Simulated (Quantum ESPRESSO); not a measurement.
## Grüneisen parameters and expansion of BeSe (F-43m)

Which modes of BeSe drive its thermal expansion?

Measurements to reproduce:
- bulk modulus 92 GPa near room temperature (given in “High-Throughput Prediction of Finite-Temperature Properties using the Quasi-Harmonic Approximation”, 2016, arXiv:1603.06924)

Method: DFT LDA, scalar-relativistic, plane waves, GBRV ultrasoft pseudopotentials, in Quantum ESPRESSO 7.5.

The database entry behind the starting cell differs from later determinations by our own check (about 1.3 % short), so it need not match the best structure at ambient conditions.

## Step 1: The starting structure

It takes space group F-43m (No. 216, cubic). Conventional cell: a = 5.070 Å, b = 5.070 Å, c = 5.070 Å, α = 90.00°, β = 90.00°, γ = 90.00°. Nearest to Be lie 4 Se at 2.20 Å. Nearest to Se lie 4 Be at 2.20 Å. Farther neighbours and most contacts between anions are not listed.

## Step 2: A first coarse run

A cheap single point shows whether the cell is a metal or an insulator and how far it is from rest; that sets the k-mesh and the occupations of what follows.

File probe.in:

```
&CONTROL
  calculation = 'scf'
  prefix      = 'x'
  outdir      = './tmp'
  pseudo_dir  = './pseudo'
  tprnfor     = .true.
  tstress     = .true.
  verbosity   = 'high'
/
&SYSTEM
  ibrav       = 0
  nat         = 2
  ntyp        = 2
  ecutwfc     = 45.0
  ecutrho     = 270.0
  occupations = 'smearing'
  smearing    = 'gaussian'
  degauss     = 0.01
/
&ELECTRONS
  conv_thr         = 1.0d-07
  mixing_beta      = 0.7
  electron_maxstep = 100
/
ATOMIC_SPECIES
 Be      9.0122  Be.upf
 Se     78.9710  Se.upf
CELL_PARAMETERS angstrom
     0.000000000    2.535000000    2.535000000
     2.535000000    0.000000000    2.535000000
     2.535000000    2.535000000    0.000000000
ATOMIC_POSITIONS crystal
 Be     0.000000000   0.000000000   0.000000000
 Se     0.250000000   0.250000000   0.250000000
K_POINTS automatic
 6 6 6 0 0 0
```

Command:

```bash
$ OMP_NUM_THREADS=1 mpirun -n 8 pw.x -nk 8 -in probe.in > probe.out
```

What it wrote:

```text
Program PWSCF v.7.5

     This program is part of the open-source Quantum ESPRESSO suite
     for quantum simulation of materials; please cite
         "P. Giannozzi et al., J. Phys.:Condens. Matter 21 395502 (2009);
         "P. Giannozzi et al., J. Phys.:Condens. Matter 29 465901 (2017);
         "P. Giannozzi et al., J. Chem. Phys. 152 154105 (2020);
     in publications or presentations arising from this work. More details at

     Message from routine setup:
     using ibrav=0 with symmetry is DISCOURAGED, use correct ibrav instead

     G-vector sticks info
     --------------------
     sticks:   dense  smooth     PW     G-vecs:    dense   smooth      PW
     Sum         847     571    187                16457     8873    1591

     Using Slab Decomposition

     bravais-lattice index     =            0
     lattice parameter (alat)  =       6.7747  a.u.
     unit-cell volume          =     219.8672 (a.u.)^3
     number of atoms/cell      =            2
     number of atomic types    =            2
     number of electrons       =        10.00
     number of Kohn-Sham states=            9
     kinetic-energy cutoff     =      45.0000  Ry
     charge density cutoff     =     270.0000  Ry
     scf convergence threshold =      1.0E-07
     mixing beta               =       0.7000
     number of iterations used =            8  plain     mixing
     Exchange-correlation= SLA  PZ   NOGX NOGC
                           (   1   1   0   0   0   0   0)

     celldm(1)=   6.774727  celldm(2)=   0.000000  celldm(3)=   0.000000
     celldm(4)=   0.000000  celldm(5)=   0.000000  celldm(6)=   0.000000

     crystal axes: (cart. coord. in units of alat)
               a(1) = (   0.000000   0.707107   0.707107 )
               a(2) = (   0.707107   0.000000   0.707107 )
               a(3) = (   0.707107   0.707107   0.000000 )

     reciprocal axes: (cart. coord. in units 2 pi/alat)
               b(1) = ( -0.707107  0.707107  0.707107 )
               b(2) = (  0.707107 -0.707107  0.707107 )
               b(3) = (  0.707107  0.707107 -0.707107 )

     PseudoPot. # 1 for Be read from file:
     ./pseudo/Be.upf
     Pseudo is Ultrasoft, Zval =  4.0
     Using radial grid of  769 points,  6 beta functions with:
                l(1) =   0
                l(2) =   0
                l(3) =   0
                l(4) =   1
                l(5) =   1
                l(6) =   2
     Q(r) pseudized with 10 coefficients,  rinner =    1.000   1.000   1.000
                                                       1.000   1.000

     PseudoPot. # 2 for Se read from file:
     ./pseudo/Se.upf
     Pseudo is Ultrasoft + core correction, Zval =  6.0
     Using radial grid of  877 points,  6 beta functions with:
                l(1) =   0
                l(2) =   0
                l(3) =   1
                l(4) =   1
                l(5) =   2
                l(6) =   2
     Q(r) pseudized with  8 coefficients,  rinner =    1.300   1.300   1.300
                                                       1.300   1.300

     atomic species   valence    mass     pseudopotential
     Be                4.00     9.01220     Be( 1.00)
     Se                6.00    78.97100     Se( 1.00)

     24 Sym. Ops. (no inversion) found

                                    s                        frac. trans.

      isym =  1     identity

 cryst.   s( 1) = (     1          0          0      )
                  (     0          1          0      )
                  (     0          0          1      )

 cart.    s( 1) = (  1.0000000 -0.0000000  0.0000000 )
                  ( -0.0000000  1.0000000  0.0000000 )
                  ( -0.0000000  0.0000000  1.0000000 )

      isym =  2     180 deg rotation - cart. axis [0,0,1]

 cryst.   s( 2) = (     0          1         -1      )
                  (     1          0         -1      )
                  (     0          0         -1      )

 cart.    s( 2) = ( -1.0000000  0.0000000  0.0000000 )
                  (  0.0000000 -1.0000000  0.0000000 )
                  (  0.0000000 -0.0000000  1.0000000 )

      isym =  3     180 deg rotation - cart. axis [0,1,0]

 cryst.   s( 3) = (     0         -1          1      )
                  (     0         -1          0      )
                  (     1         -1          0      )

 cart.    s( 3) = ( -1.0000000 -0.0000000 -0.0000000 )
                  (  0.0000000  1.0000000 -0.0000000 )
                  (  0.0000000  0.0000000 -1.0000000 )

      isym =  4     180 deg rotation - cart. axis [1,0,0]

 cryst.   s( 4) = (    -1          0          0      )
                  (    -1          0          1      )
                  (    -1          1          0      )

 cart.    s( 4) = (  1.0000000  0.0000000 -0.0000000 )
                  ( -0.0000000 -1.0000000 -0.0000000 )
                  ( -0.0000000 -0.0000000 -1.0000000 )

      isym =  5     120 deg rotation - cart. axis [-1,-1,-1]

 cryst.   s( 5) = (     0          0          1      )
[...]
cart.    s( 5) = (  0.0000000  1.0000000 -0.0000000 )
[...]
isym =  6     120 deg rotation - cart. axis [-1,1,1]

 cryst.   s( 6) = (     1         -1          0      )
[...]
cart.    s( 6) = ( -0.0000000 -1.0000000 -0.0000000 )
[...]
isym =  7     120 deg rotation - cart. axis [1,1,-1]

 cryst.   s( 7) = (    -1          1          0      )
[...]
cart.    s( 7) = ( -0.0000000  1.0000000  0.0000000 )
[...]
isym =  8     120 deg rotation - cart. axis [1,-1,1]

 cryst.   s( 8) = (     0          0         -1      )
[...]
cart.    s( 8) = (  0.0000000 -1.0000000  0.0000000 )
[...]
isym =  9     120 deg rotation - cart. axis [1,1,1]

 cryst.   s( 9) = (     0          1          0      )
[...]
cart.    s( 9) = ( -0.0000000  0.0000000  1.0000000 )
[...]
isym = 10     120 deg rotation - cart. axis [-1,1,-1]

 cryst.   s(10) = (    -1          0          1      )
[...]
cart.    s(10) = (  0.0000000 -0.0000000  1.0000000 )
[...]
isym = 11     120 deg rotation - cart. axis [1,-1,-1]

 cryst.   s(11) = (     1          0         -1      )
[...]
cart.    s(11) = (  0.0000000  0.0000000 -1.0000000 )
[...]
isym = 12     120 deg rotation - cart. axis [-1,-1,1]

 cryst.   s(12) = (     0         -1          0      )
[...]
cart.    s(12) = ( -0.0000000 -0.0000000 -1.0000000 )
[...]
12.7373

     occupation numbers
     1.0000   1.0000   1.0000   1.0000   1.0000   0.0000   0.0000   0.0000
     0.0000

          k = 0.2357 0.2357-0.2357 (  1131 PWs)   bands (ev):

   -92.1599  -7.4421   0.8758   4.7759   4.7759  10.1622  11.6849  11.6849
    15.2001

     occupation numbers
     1.0000   1.0000   1.0000   1.0000   1.0000   0.0000   0.0000   0.0000
     0.0000

          k =-0.3536-0.3536 0.3536 (  1104 PWs)   bands (ev):

   -92.1599  -6.9823  -0.3076   4.5545   4.5545  10.1104  11.6105  11.6105
    15.5950

     occupation numbers
     1.0000   1.0000   1.0000   1.0000   1.0000   0.0000   0.0000   0.0000
     0.0000

          k = 0.2357 0.0000-0.0000 (  1130 PWs)   bands (ev):

   -92.1599  -8.0464   3.9211   4.6644   4.6644   9.8557  11.9923  12.3085
    12.3085

     occupation numbers
     1.0000   1.0000   1.0000   1.0000   1.0000   0.0000   0.0000   0.0000
     0.0000

          k = 0.3536 0.1179-0.1179 (  1115 PWs)   bands (ev):

   -92.1599  -7.4774   1.7327   4.0762   4.0792  10.0277  12.2786  12.7971
    13.2231

     occupation numbers
     1.0000   1.0000   1.0000   1.0000   1.0000   0.0000   0.0000   0.0000
     0.0000

          k =-0.2357-0.4714 0.4714 (  1115 PWs)   bands (ev):

   -92.1599  -6.8796   0.1268   3.3495   4.0122  10.2610  12.3281  12.9244
    14.7251

     occupation numbers
     1.0000   1.0000   1.0000   1.0000   1.0000   0.0000   0.0000   0.0000
     0.0000

          k =-0.1179-0.3536 0.3536 (  1126 PWs)   bands (ev):

   -92.1599  -7.0375   0.5001   3.0717   4.4889  10.7330  12.2726  12.4147
    15.2080

     occupation numbers
     1.0000   1.0000   1.0000   1.0000   1.0000   0.0000   0.0000   0.0000
     0.0000

          k = 0.0000-0.2357 0.2357 (  1127 PWs)   bands (ev):

[...]
occupation numbers
[...]
k = 0.4714 0.0000-0.0000 (  1118 PWs)   bands (ev):

[...]
occupation numbers
[...]
k =-0.1179-0.5893 0.5893 (  1114 PWs)   bands (ev):

[...]
occupation numbers
[...]
k =-0.0000-0.4714 0.4714 (  1125 PWs)   bands (ev):

[...]
occupation numbers
[...]
k =-0.7071 0.0000 0.0000 (  1106 PWs)   bands (ev):

   -92.1598  -6.4907   0.4074   2.8724   2.8724   8.0722   9.8338  17.6354
    17.6354

     occupation numbers
     1.0000   1.0000   1.0000   1.0000   1.0000   0.0000   0.0000   0.0000
     0.0000

          k =-0.2357-0.4714 0.7071 (  1124 PWs)   bands (ev):

   -92.1599  -6.9297   1.0389   2.4899   3.6158  10.7080  12.0330  12.6443
    15.2962

     occupation numbers
     1.0000   1.0000   1.0000   1.0000   1.0000   0.0000   0.0000   0.0000
     0.0000

          k =-0.1179-0.3536 0.5893 (  1120 PWs)   bands (ev):

   -92.1599  -6.5974   0.5956   2.0134   3.1264  11.2855  11.8202  14.5686
    14.8475

     occupation numbers
     1.0000   1.0000   1.0000   1.0000   1.0000   0.0000   0.0000   0.0000
     0.0000

          k =-0.7071 0.2357 0.0000 (  1126 PWs)   bands (ev):

   -92.1599  -6.4595   0.8266   2.0625   2.3111  10.1730  11.6102  14.7032
    15.5166

     occupation numbers
     1.0000   1.0000   1.0000   1.0000   1.0000   0.0000   0.0000   0.0000
     0.0000

     the Fermi energy is     6.6895 ev

!    total energy              =     -71.30240571 Ry
     estimated scf accuracy    <       0.00000002 Ry
     smearing contrib. (-TS)   =      -0.00000000 Ry
     internal energy E=F+TS    =     -71.30240571 Ry

     The total energy is F=E-TS. E is the sum of the following terms:
     one-electron contribution =     -15.84160332 Ry
     hartree contribution      =       7.64182080 Ry
     xc contribution           =     -34.20080567 Ry
     ewald contribution        =     -28.90181752 Ry

     convergence has been achieved in   5 iterations

     Forces acting on atoms (cartesian axes, Ry/au):

     atom    1 type  1   force =     0.00000000    0.00000000   -0.00000000
     atom    2 type  2   force =    -0.00000000   -0.00000000    0.00000000
     The non-local contrib.  to forces
     atom    1 type  1   force =     0.00000000    0.00000000   -0.00000000
     atom    2 type  2   force =    -0.00000000   -0.00000000    0.00000000
     The ionic contribution  to forces
     atom    1 type  1   force =    -0.00000000    0.00000000   -0.00000000
     atom    2 type  2   force =     0.00000000   -0.00000000    0.00000000
     The local contribution  to forces
     atom    1 type  1   force =     0.00000000   -0.00000000    0.00000000
     atom    2 type  2   force =    -0.00000000   -0.00000000   -0.00000000
     The core correction contribution to forces
     atom    1 type  1   force =     0.00000000    0.00000000    0.00000000
     atom    2 type  2   force =    -0.00000000    0.00000000   -0.00000000
     The Hubbard contrib.    to forces
     atom    1 type  1   force =     0.00000000    0.00000000    0.00000000
     atom    2 type  2   force =     0.00000000    0.00000000    0.00000000
     The SCF correction term to forces
     atom    1 type  1   force =     0.00000000   -0.00000000    0.00000000
     atom    2 type  2   force =     0.00000000   -0.00000000   -0.00000000

     Total force =     0.000000     Total SCF correction =     0.000000

     Computing stress (Cartesian axis) and pressure

          total   stress  (Ry/bohr**3)                   (kbar)     P=        8.07
   0.00005486   0.00000000   0.00000000            8.07        0.00        0.00
   0.00000000   0.00005486   0.00000000            0.00        8.07        0.00
   0.00000000  -0.00000000   0.00005486            0.00       -0.00        8.07

     kinetic stress (kbar)   4505.13      0.00     -0.00
                                0.00   4505.13      0.00
                               -0.00      0.00   4505.13

     local   stress (kbar)   -716.56      0.00      0.00
                                0.00   -716.56      0.00
                                0.00      0.00   -716.56

     nonloc. stress (kbar)   3465.47      0.00     -0.00
                               -0.00   3465.47      0.00
                                0.00      0.00   3465.47

     hartree stress (kbar)   1704.29      0.00     -0.00
                                0.00   1704.29      0.00
                               -0.00      0.00   1704.29

     exc-cor stress (kbar)  14290.39      0.00      0.00
                                0.00  14290.39      0.00
                                0.00      0.00  14290.39

     corecor stress (kbar) -16794.92     -0.00      0.00
                               -0.00 -16794.92     -0.00
                                0.00     -0.00 -16794.92

     ewald   stress (kbar)  -6445.71     -0.00     -0.00
                               -0.00  -6445.71     -0.00
                               -0.00     -0.00  -6445.71

     hubbard stress (kbar)      0.00      0.00      0.00
                                0.00      0.00      0.00
                                0.00      0.00      0.00

     DFT-D   stress (kbar)      0.00      0.00      0.00
[...]
XDM     stress (kbar)      0.00      0.00      0.00
[...]
dft-nl  stress (kbar)      0.00      0.00      0.00
                                0.00      0.00      0.00
                                0.00      0.00      0.00

     TS-vdW  stress (kbar)      0.00      0.00      0.00
                                0.00      0.00      0.00
                                0.00      0.00      0.00

     MDB     stress (kbar)      0.00      0.00      0.00
                                0.00      0.00      0.00
                                0.00      0.00      0.00

     3D-RISM stress (kbar)      0.00      0.00      0.00
                                0.00      0.00      0.00
                                0.00      0.00      0.00

     Writing all to output data dir ./tmp/x.save/ :
     XML data file, charge density, pseudopotentials, collected wavefunctions

   JOB DONE.
```

Wall time 2.6 s (8 MPI ranks of Intel Xeon at 2.70GHz, shared host).

A gap read on the k-mesh alone can miss the band edges.

Numbers from this step:

```
volume per atom   : 16.29 Å³
pressure          : 0.807 GPa
gap on the k-mesh : 2.371 eV
```

The start is under 0.81 GPa at this level and looks like an insulator or semiconductor on this mesh.

(Part 1 of 8 ends here.)

[Logs are printed without paths, hosts, clocks, repeated set-up lines and the standing remarks that a program may print on its own settings, such as how far it seeks lower states.]

[Hosts, paths, dates, database ids (printed as entryN), source tags and the programs' standing remarks are cut or masked in the printed files.]

[A step with changed settings may run another functional than the one named; its input shows which.]

[Of the runs on displaced cells, only some may be shown.]
